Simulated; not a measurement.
# Ti_Al in AlN (P6_3mc), charge 0, part 2 of 2

Aim: the structure, spin and electronic states of Ti_Al in AlN (P6_3mc) with charge 0. The model is a cell of 72 host atoms with 1 Al taken out and 1 Ti put in.

Plane-wave PAW DFT, r2SCAN; relaxation and single points of a defect supercell.

So far: Set-up; Geometry, r2SCAN.

### Step 2. Geometry, r2SCAN (continued)

Level of this step: plane-wave PAW DFT, r2SCAN; relaxation of all atoms of a defect supercell; PAW set soft_1.

Step by step:

| step | energy less that of the first step (eV) | largest force component (eV/Å) |
| --- | --- | --- |
| 1 | 0.0000 | 2.7854 |
| 2 | -1.8372 | 1.0580 |
| 3 | -2.3134 | 1.8118 |
| 4 | -2.4841 | 1.2467 |
| 5 | -2.5437 | 0.2761 |
| 6 | -2.5488 | 0.0480 |
| 7 | -2.5492 | 0.0095 |

The atoms that moved most (Å, from the sites as typed, ahead of the random displacement, the mean shift of all atoms taken out):

| atom | dx | dy | dz | length |
| --- | --- | --- | --- | --- |
| N43 | -0.022 | 0.113 | -0.043 | 0.123 |
| N35 | 0.103 | -0.061 | -0.026 | 0.122 |
| N11 | -0.108 | -0.038 | -0.043 | 0.122 |
| Ti34 | 0.035 | -0.018 | -0.104 | 0.111 |
| N40 | 0.018 | -0.010 | 0.062 | 0.066 |
| N36 | 0.004 | -0.002 | 0.043 | 0.043 |
| Al33 | 0.026 | -0.015 | -0.024 | 0.039 |
| Al41 | -0.004 | 0.031 | -0.022 | 0.038 |

The largest force component ends at 0.0095 eV/Å, within the tolerance of 0.02 eV/Å. The energy fell by 2.55 eV, counted from the randomly displaced start.

Neighbours of Ti34 at the end:

| atom | distance (Å) |
| --- | --- |
| N35 | 1.942 |
| N43 | 1.997 |
| N11 | 1.999 |
| N40 | 2.066 |
| N36 | 2.932 |
| Al33 | 2.998 |
| Al41 | 3.031 |
| Al9 | 3.033 |

### Step 3. Levels and charges at this geometry

Defect states can disperse in a cell of this size, so the energy is taken again at a 2×2×2 shifted mesh, on the relaxed structure. This run also reports how far each state near the gap is spread, and the spin density at the nuclei.

The sampling is now a 2×2×2 shifted mesh.

File q0_M1.point/input.yaml:

```yaml
crystal:
  checkpoint: "../q0_M1.relax.run"
  host: checkpoint
basis:
  ecutwfc: 500
  xc_grid: 2
hamiltonian:
  xc: r2scan
  pseudopotentials: { kind: paw, paw: { folder: soft_1 } }
kpoints:
  mp_grid: { grid: [2, 2, 2], shift: [0.5, 0.5, 0.5] }
magnetization:
  spin_polarized: true
  initial_magnetization: 1
  spin_locking: { lock_magnetization: hard }
scf:
  occupations: { method: fermi_dirac, width: 0.01 }
  max_iter: 100
output:
  forces: true
  eigenvalues: true
  charged_corrections:
    epsilon: [4.49, 4.49, 4.72]
    static_epsilon: [8.15, 8.15, 9.65]
    defect_position: [0.444444, 0.555556, 0.499602]
  eigenstates: { localisation: true }
  populations: true
  efg: {}
  band_densities: [{ bands: [v1, v1] }, { bands: [c1, c1] }]
  write_density: true
  write_potential: true
  volumetric_format: npy
checkpoint:
  read: "../q0_M1.relax.run"
  write: "../q0_M1.point.run"
  compress: false
  write_wavefunctions: false
  write_every: 100000
```

Run with:

```bash
$ dft run input.yaml --threads 4 --pin off --max-ram 7536MiB --backend cpu --events-out ev --progress --plain --runs-dir out
```

Numbers of over 12 decimals in the logs are rounded to 6 here.

Output:

```text
[...]
crystal.checkpoint: the structure is that of <dir>, a `relax` run, at its step 7: its result, under r2scan at a charge of 0 e; 72 atoms read, 1 with a starting moment; crystal.structure_sha256 for this input is
[...]
Crystal: 72 atoms, lattice volume = 748.907 Å³
Basis set: ecut = 500 eV, 18913 PW (Γ), exchange–correlation on 144×144×150 points (8 copies of the dense FFT grid, shifted against one another)
Bands: 221, of which v1, the nominal top of the filled ones, is band 149 counted from 1 (148 counted from 0)
Symmetry: 1 space group operations
[...]
k-points: 4 of 8 (time reversal used)
[...]
Stability of the state it starts from, as read at its close in the collinear treatment: not read, because the mixer in use, unlike msr1, does not test its closes by its own steps (another_mixer); its run was given moments
Starting moments: Σ|m| = 1 μB on 1 of 72 sites; this step starts from the density that it was given
[...]
SCF iter   9: F=-35387.917437 eV  HF=-35387.917437 eV  |F-HF|=1.20e-9  |Δ(HF+E_count)|=   4.26e-9  Δρ=9.12e-7 (↑9.12e-7 ↓7.91e-7)  dr2=1.29e-8  dr2_τ=1.82e-10  dr2_m=3.22e-10  M=1.000 μB ∫|m|=1.130 μB  ethr=1.11e-11  ⟨swp⟩=5.6  Hψ=6606  notcnv=0
SCF 1 converged in 9 iterations: F = -35387.917437 eV  dr2 = 1.29e-8
[...]
this state was not tested for a lower state beside it, because the mixer in use, unlike msr1, does not test its closes by its own steps (another_mixer; see scf.mixing.algorithm and scf.lower_state_search)
SCF converged after 9 iterations
Magnetization: 1.0000 μB (149.0000 up, 148.0000 down)
Absolute magnetization: 1.1229 μB (∫|ρ↑−ρ↓|, with the PAW one-centre terms)
[...]
Per-site moments (μB) at R_I (Å): [(3.790006305409731e-5, 0.776771), (0.000229726, 0.772662), (0.00019663, 0.779518), [... 69 left out ...]
Free energy (F): -35387.917437 eV
[...]
Internal energy: -35387.917437 eV  (E = F + TS)
E sigma→0 (E₀):  -35387.917437 eV
Fermi energy:    10.938529 (↑ 10.938529, ↓ 9.327763) eV
[...]
--- Forces (eV/Å), atoms counted from 1 ---
  atom   1  Al     0.02645739    -0.01380340    -0.02406092
  atom   2  Al     0.00509559     0.00898459    -0.00941719
  [... 8 atoms left out ...]
  atom  11  N      0.06751704    -0.04309472     0.04303175
  [... 1 atom left out ...]
  atom  13  Al     0.02867814    -0.01568272    -0.01453477
  [... 20 atoms left out ...]
  atom  34  Ti    -0.13592086     0.06622976    -0.04486927
  atom  35  N      0.09491920    -0.05000633     0.02335656
  atom  36  N     -0.05113265     0.02969885     0.02829037
  atom  37  Al     0.03205062    -0.01811497    -0.02432272
  [... 2 atoms left out ...]
  atom  40  N     -0.03251843     0.01705502     0.03115190
  atom  41  Al     0.04264264    -0.01229405    -0.03393338
  [... 1 atom left out ...]
  atom  43  N      0.06962891    -0.02922119     0.03873252
  [... 1 atom left out ...]
  atom  45  Al     0.02725395    -0.01640867    -0.01511412
  [... 27 atoms left out ...]
  max |Σ_I F_I| component: 5.57e-3 eV/Å
--- PAW observables at the nuclei: V_zz in 10²¹ V/m², potentials from the cell's mean, atoms counted from 1 ---
  [... 20 lines on atoms farther from the defect left out ...]
  atom  11  N  V_zz =    -1.206196   η = 0.8329   by run symmetry: allowed
            electrostatic potential = -516.959746 V   contact ρ = 1411.448308 e/Å³   contact ρ_s (e/Å³): all electrons -0.025939, valence -0.020612
  [... 2 lines on atoms farther from the defect left out ...]
  atom  13  Al V_zz =    +0.694065   η = 0.8465   by run symmetry: allowed
[...]
atom  34  Ti V_zz =    +6.001770   η = 0.4405   by run symmetry: allowed
[...]
atom  35  N  V_zz =    -1.828549   η = 0.2531   by run symmetry: allowed
[...]
atom  36  N  V_zz =    +0.662880   η = 0.0882   by run symmetry: allowed
[...]
atom  37  Al V_zz =    -0.441729   η = 0.9971   by run symmetry: allowed
[...]
atom  40  N  V_zz =    +0.776918   η = 0.3370   by run symmetry: allowed
[...]
atom  41  Al V_zz =    -0.510378   η = 0.8641   by run symmetry: allowed
[...]
atom  43  N  V_zz =    -1.236521   η = 0.7989   by run symmetry: allowed
[...]
atom  45  Al V_zz =    +0.685243   η = 0.8469   by run symmetry: allowed
[...]
--- Band table (eV; the first three rows and the last of 8) ---
[...]
[... further k-points left out ...]
--- Löwdin populations: 72 sites ---
  site symbol       q [e]    m [muB]
     0     Al      1.8636     0.0003
     1     Al      1.8792     0.0040
  [... 8 atoms left out ...]
    10      N      6.0255     0.0015
  [... 1 atom left out ...]
    12     Al      1.8824     0.0055
  [... 20 atoms left out ...]
    33     Ti     10.8178     0.9356
    34      N      6.0070    -0.0183
    35      N      6.0603    -0.0007
    36     Al      1.8836     0.0034
  [... 2 atoms left out ...]
    39      N      6.0278     0.0032
    40     Al      1.8831     0.0033
  [... 1 atom left out ...]
    42      N      6.0249     0.0009
  [... 1 atom left out ...]
    44     Al      1.8825     0.0055
  [... 27 atoms left out ...]
  spilling = 0.008171 (of n_electrons = 297.000000)
--- Band densities, each state counted as filled ---
  window                                       electrons  max residual (eV)  cut levels
  bands: [v1, v1]                    1.000000 + 1.000000             1.1e-4           0
  bands: [c1, c1]                    1.000000 + 1.000000             1.7e-4           0
```

The job ended after 3.4 min (4 threads of Arm Neoverse V1, shared host; peak memory 4.7 GiB; 13 min of CPU time).

Under r2SCAN at a 2×2×2 shifted mesh the largest force component on this structure is 0.14 eV/Å, so it isn't at rest in these settings.

States next to the filling edge at the first k-point, on the run's own zero (eigenstates.tsv). The participation number counts the atoms that a state is spread over, of 72; bands count from 0.

| spin | band | energy (eV) | occupation | participation | largest share on | share |
| --- | --- | --- | --- | --- | --- | --- |
| down | 142 | 6.458 | 1.00 | 44.4 | N39 | 0.04 |
| down | 143 | 6.566 | 1.00 | 30.2 | N35 | 0.08 |
| down | 144 | 6.645 | 1.00 | 45.7 | N27 | 0.03 |
| down | 145 | 6.699 | 1.00 | 41.2 | N39 | 0.05 |
| down | 146 | 6.712 | 1.00 | 40.2 | N12 | 0.04 |
| down | 147 | 6.816 | 1.00 | 46.4 | N68 | 0.03 |
| down | 148 | 11.874 | 0.00 | 2.2 | Ti34 | 0.67 |
| down | 149 | 12.112 | 0.00 | 4.5 | Ti34 | 0.46 |
| down | 150 | 12.293 | 0.00 | 3.7 | Ti34 | 0.51 |
| down | 151 | 12.576 | 0.00 | 5.3 | Ti34 | 0.42 |
| down | 152 | 12.729 | 0.00 | 3.3 | Ti34 | 0.54 |
| up | 143 | 6.558 | 1.00 | 30.5 | N11 | 0.08 |
| up | 144 | 6.641 | 1.00 | 45.8 | N39 | 0.03 |
| up | 145 | 6.688 | 1.00 | 41.6 | N36 | 0.05 |
| up | 146 | 6.708 | 1.00 | 42.7 | N12 | 0.04 |
| up | 147 | 6.811 | 1.00 | 46.4 | N51 | 0.03 |
| up | 148 | 10.560 | 1.00 | 1.8 | Ti34 | 0.73 |
| up | 149 | 11.362 | 0.00 | 1.9 | Ti34 | 0.72 |
| up | 150 | 11.798 | 0.00 | 3.6 | Ti34 | 0.51 |
| up | 151 | 11.966 | 0.00 | 3.3 | Ti34 | 0.54 |
| up | 152 | 12.472 | 0.00 | 4.5 | Ti34 | 0.46 |
| up | 153 | 13.073 | 0.00 | 66.9 | Al1 | 0.03 |

Under r2SCAN at the first k-point of a 2×2×2 shifted mesh, the highest filled state is spin up, spread over 2 of 72 atoms, and the lowest empty one, 0.80 eV above it, is spin up, spread over 2 of 72 atoms.

Löwdin populations of the atoms near the centre, and their excess over far atoms of the same element, which can also hold differences between inequivalent host sites (the log counts sites from 0):

| atom | distance from the centre (Å) | electrons | excess |
| --- | --- | --- | --- |
| Ti34 | 0.11 | 10.818 | - |
| N40 | 1.96 | 6.028 | -0.043 |
| N43 | 2.01 | 6.025 | -0.046 |
| N35 | 2.01 | 6.007 | -0.063 |
| N11 | 2.01 | 6.026 | -0.045 |
| N36 | 3.04 | 6.060 | -0.010 |
| Al45 | 3.07 | 1.882 | 0.019 |
| Al13 | 3.07 | 1.882 | 0.019 |

The largest moments in the atoms' spheres: Ti34 0.61, N35 -0.01, N40 0.01, N11 0.00, N43 0.00, Al13 0.00 μB.

Isotropic hyperfine couplings from the contact spin densities (Fermi contact term with core polarisation, no dipolar part), the largest:

| atom | isotope | distance from the centre (Å) | contact spin density (e/Å³) | A (MHz) |
| --- | --- | --- | --- | --- |
| Ti34 | 47Ti | 0.11 | -0.503 | 18.8 |
| Al9 | 27Al | 3.11 | 0.108 | 18.7 |
| Al41 | 27Al | 3.10 | 0.105 | 18.1 |
| Al42 | 27Al | 3.13 | 0.0848 | 14.6 |
| Al10 | 27Al | 3.13 | 0.0833 | 14.4 |
| Al26 | 27Al | 3.14 | 0.0670 | 11.6 |
| Al13 | 27Al | 3.07 | 0.0650 | 11.2 |
| Al58 | 27Al | 3.14 | 0.0646 | 11.2 |
| Al45 | 27Al | 3.07 | 0.0628 | 10.8 |
| N35 | 14N | 2.01 | -0.0549 | -2.6 |

Spin density in the ac plane at fractional y = 0.556, through the centre, with atoms of Al and N and Ti within 0.45 Å of it.

Ten even steps from '0' (-0.01 e/Å³) to '9' (0.59 e/Å³), each cell a mean:
```
00000000000000000000000000
00000000000000000000000000
00000000000000000000000000
00000000000000000000000000
00000000000000000000000000
00000000000000000000000000
00000000000000000000000000
00000000000000000000000000
00000000000000000000000000
00000000000000000000000000
00000000012111000000000000
00000000014971000000000000
00000000001894100000000000
00000000000122100000000000
00000000000000000000000000
00000000000000000000000000
00000000000000000000000000
00000000000000000000000000
00000000000000000000000000
00000000000000000000000000
00000000000000000000000000
00000000000000000000000000
00000000000000000000000000
00000000000000000000000000
```
Columns run along a (9.3 Å), rows up along c (10.0 Å). Atoms in or near the plane, at fractional coordinates: Al at (0.11, 0.50), N at (0.11, 0.19), Al at (0.11, 0.00), N at (0.11, 0.69), Ti at (0.45, 0.49), N at (0.44, 0.19), Al at (0.44, 0.00), N at (0.45, 0.70), Al at (0.78, 0.50), N at (0.78, 0.19), Al at (0.78, 0.00), N at (0.78, 0.69).

Electrostatic potential energy in the ac plane at fractional y = 0.556, through the centre, with atoms of Al and N and Ti within 0.45 Å of it. With pseudopotentials it is smooth inside the atoms' cores, unlike the true potential.

Values in eV, 13 rows by 16 columns, each cell a mean:
```
  1  -1  -2   2   9   5  -2   0  -1   8   8  -2   1  -3   6   9
  9   6   7   9  10  10   8   6   9  10  10   8   6   8  10  10
  8   9   9   7   2   6   9   8   8   3   4   9   9   9   5   2
  3 -23 -20   4   1   4 -15 -28  -3   2   3  -3 -27 -11   4   1
  7 -16 -13   8   9  10  -4 -15   4   9  10   1 -19  -5   9   9
  3  -2  -2   5  10   7  -7 -14  -2   9   9   0  -1  -2   7  10
 -3   7   4   0   9   0 -28 -33 -20   6   7  -3   9   0   3   9
  6  -1   0   7  10   7  -9 -16  -2   9  10   4  -2   1   9  10
  9  10  10   9   8   8   9   9   9   8   8  10  10  10   8   7
  6  -3  -1   5  -1   4   0  -7   5   1   1   5  -5   2   3  -1
  3 -30 -26   5   5   7 -19 -31  -3   6   6  -6 -33 -16   7   6
  8  -4  -2   8  10   9   2  -4   6  10  10   5  -6   2  10  10
 -2   3   1   0   9   3  -1   5  -3   8   7  -3   5  -2   5   9
```
Columns run along a (9.3 Å; values clipped at the 3rd and 97th percentile), rows up along c (10.0 Å). Atoms in or near the plane, at fractional coordinates: Al at (0.11, 0.50), N at (0.11, 0.19), Al at (0.11, 0.00), N at (0.11, 0.69), Ti at (0.45, 0.49), N at (0.44, 0.19), Al at (0.44, 0.00), N at (0.45, 0.70), Al at (0.78, 0.50), N at (0.78, 0.19), Al at (0.78, 0.00), N at (0.78, 0.69).

Valence density in the ac plane at fractional y = 0.556, through the centre, with atoms of Al and N and Ti within 0.45 Å of it. It is the smooth field of the valence electrons, not physical close to the nuclei.

Ten steps, logarithmic in the rise over the least value, from '0' (0.05 × 1e0 e/Å³) to '9' (9.40 × 1e0 e/Å³), each cell a mean:
```
32001333321002333321012333
32111233321012333321012333
21101222211011222211011222
11001111111111111110001111
12222111112322111112221111
24554321234554311235553211
36776421246776421357775312
36776421246776321357775312
24665310135664211245664211
13443210013443100123432100
11111111125775211111111111
21000222248997322210001222
32001333348997433321002333
32112333335775333321012333
21101222211222222211011222
11001111111111111110001111
12222111112222111112221111
24554311234554311234553211
36776421246776321357775312
36776421246776321357775312
35665311135664211246664211
13443210123433100123432100
11111111111111111111111111
21000222220001222210001222
```
Columns run along a (9.3 Å), rows up along c (10.0 Å). Atoms in or near the plane, at fractional coordinates: Al at (0.11, 0.50), N at (0.11, 0.19), Al at (0.11, 0.00), N at (0.11, 0.69), Ti at (0.45, 0.49), N at (0.44, 0.19), Al at (0.44, 0.00), N at (0.45, 0.70), Al at (0.78, 0.50), N at (0.78, 0.19), Al at (0.78, 0.00), N at (0.78, 0.69).

From the caveats of place-levels on the r2SCAN run of this state at a 2×2×2 shifted mesh, each cut to its opening words:

- charge 0 (1 μB): flagged: stability check not made

### Step 4. Results

- charge: 0
- total moment: 1.00 μB, locked in the input
- energy gained in the first finished relaxation of this state as set up: 2.55 eV, from the randomly displaced start
- largest displacement from the ideal sites: 0.12 Å
- neighbours of Ti34: N 1.94, N 2.00, N 2.00, N 2.07, N 2.93, Al 3.00, Al 3.03, Al 3.03 Å
- move of Ti34 off its site: 0.11 Å
- highest filled state at the first k-point: spin up, spread over 2 of 72 atoms
- lowest empty state at the first k-point: 0.80 eV above it, spin up, spread over 2 of 72 atoms
- largest moment in an atom's sphere: 0.61 μB on Ti34
- largest contact hyperfine coupling: 18.8 MHz (47Ti, Ti34)

**Reading.** At charge 0 the cell relaxes by 2.55 eV from its start (a figure that depends in part on that start) in its first finished relaxation; after the last one (r2SCAN) atoms stand up to 0.12 Å from the ideal sites; at the first k-point the highest filled state is spread over 2 of 72 atoms and the lowest empty one lies 0.80 eV above it. place-levels (r2SCAN) holds charge 0 at 1 μB, and puts (+1/0) at 3.27 eV and (0/−1) at 4.48 eV above the valence top, with a gap of 4.88 eV. The energy fell by 2.549 eV from the randomly displaced start; against the sites as typed, N43 ends farthest off, by 0.12 Å, once the mean shift is taken out. What this leaves open: r2SCAN makes the gap too small and tends to spread out bound carriers; force components of up to 0.14 eV/Å remain in a run at the final settings.

[Logs are printed without paths, hosts, clocks, repeated set-up lines and the standing remarks that a program may print on its own settings, such as how far it seeks lower states.]

[Hosts, paths, dates, database ids (printed as entryN), source tags and the programs' standing remarks are cut or masked in the printed files.]

[A defect's name tells the site on which it was built; relaxed atoms can leave that site.]

[For some hosts the program warned that the k-mesh of the response run may be too coarse for force constants and the static dielectric constant; such warnings are not shown here.]
